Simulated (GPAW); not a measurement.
Planning a run of GPAW 26.7.0 on CsBr (Pm-3m). The input:

```python
import json
import numpy as np
from gpaw.mpi import world
from gpaw.response.g0w0 import G0W0

gw = G0W0('full.gpw',
    filename='gw',
    kpts=[0],
    bands=(6, 10),
    ecut=48,
    nbands=59,
    integrate_gamma='WS',
    ppa=True,
    xc='rALDA',
    fxc_mode='GWG')
gw.calculate()
res = {mode: {k: v for k, v in r.items() if k != 'sigma_eskwn'}
       for mode, r in gw.all_results.items()}

if world.rank == 0:
    with open('result.json', 'w') as f:
        json.dump(res, f, default=lambda x: x.tolist())
```

The database entry behind the starting cell differs from later determinations by our own check (0.1 to 0.3 % short, probably kX units), so it need not match the best structure at ambient conditions.

```sh
mpirun -n 4 gpaw python run.py
```

The stored states that it reads are on a 4×4×4 mesh. Symmetry: Pm-3m, No. 221, cubic system. The conventional cell has a = 4.286 Å, b = 4.286 Å, c = 4.286 Å, α = 90.00°, β = 90.00°, γ = 90.00°. Nearest to Cs lie 8 Br at 3.71 Å. Nearest to Br lie 8 Cs at 3.71 Å. Farther neighbours and most contacts between anions are not listed.

**Question.** Estimate wall time and host memory on 4 MPI ranks of Arm Neoverse V1, shared host.

It took 31 s; on shared hardware allow 16 s to 63 s. Peak host memory was 1.4 GiB.

The screening grows as filled bands × empty bands × pairs of k points, times the square of the screening basis for the matrix.

[Paths, hosts, dates, memory and timing lines, banners, echoed tables and standing remarks are left out of the program output.]

[Logs are printed without paths, hosts, clocks, repeated set-up lines and the standing remarks that a program may print on its own settings, such as how far it seeks lower states.]

[Runs of the session that timed out or met a known fault of the program may be left out.]

[Hosts, paths, dates, database ids (printed as entryN), source tags and the programs' standing remarks are cut or masked in the printed files.]
